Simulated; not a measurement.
Two G0W0 runs on Ge3N4 (I-43d).

Symmetry: I-43d, No. 220, cubic system. The conventional cell has a = 6.865 Å, b = 6.865 Å, c = 6.865 Å, α = 90.00°, β = 90.00°, γ = 90.00°. Ge has 4 N at 1.86 Å nearest. Nearest to N lie 3 Ge at 1.86 Å. Farther neighbours and most contacts between anions are not listed.

```
Ge N
1.0
    -3.43260    3.43260    3.43260
     3.43260   -3.43260    3.43260
     3.43260    3.43260   -3.43260
Ge N
6 8
Cartesian
  2.5744 3.4326 -1.7163
  -1.7163 2.5744 3.4326
  0.8582 3.4326 1.7163
  1.7163 0.8582 3.4326
  3.4326 -1.7163 2.5744
  3.4326 1.7163 0.8581
  1.9058 1.9058 1.9058
  0.1895 -0.1895 3.2431
  1.5268 4.9594 -1.5268
  3.2431 0.1895 -0.1895
  -1.5268 1.5268 4.9594
  0.1895 0.1895 0.1895
  4.9594 -1.5268 1.5268
  -0.1895 3.2431 0.1895
```

The cell and positions come from the Crystallography Open Database and are kept as given unless a step says otherwise. This is not the form that Ge3N4 usually takes at ambient conditions. PAW set soft_2, made with PBE.

The first (start PBEsol, 2×2×2 mesh, 345 empty bands, screening to 96 eV; 1 × NVIDIA H100 80GB HBM3 (shared by 6 runs) with 3 threads of AMD EPYC 7R13 (Zen 3), shared host) gave, on its mesh: starting gap 1.59 eV, G0W0 gap 2.82 eV, RPA ε∞ (mean) 7.90, 9.2 s.

**Question.** The second changes files from default PAW to hard PAW and mesh from 2×2×2 to 4×4×4. What does it give?

It gave: starting gap 1.61 eV, G0W0 gap 2.98 eV, RPA ε∞ (mean) 5.86, 76 s. The G0W0 gap moves by +0.15 eV, +0.02 eV from the start and +0.13 eV from the correction. Σc changes by −0.17 eV at the valence top and +0.47 eV at the conduction bottom, and Σx − Vxc between them by −0.51 eV.

Limits: not at the basis limit; no spin-orbit coupling; coarse k mesh.

[Paths, hosts, dates, memory and timing lines, banners, echoed tables and standing remarks are left out of the program output.]

[Logs are printed without paths, hosts, clocks, repeated set-up lines and the standing remarks that a program may print on its own settings, such as how far it seeks lower states.]

[Runs of the session that timed out or met a known fault of the program may be left out.]

[Cells called generated may have been cut or substituted from an entry of the Crystallography Open Database or the Materials Project.]

[Hosts, paths, dates, database ids (printed as entryN), source tags and the programs' standing remarks are cut or masked in the printed files.]
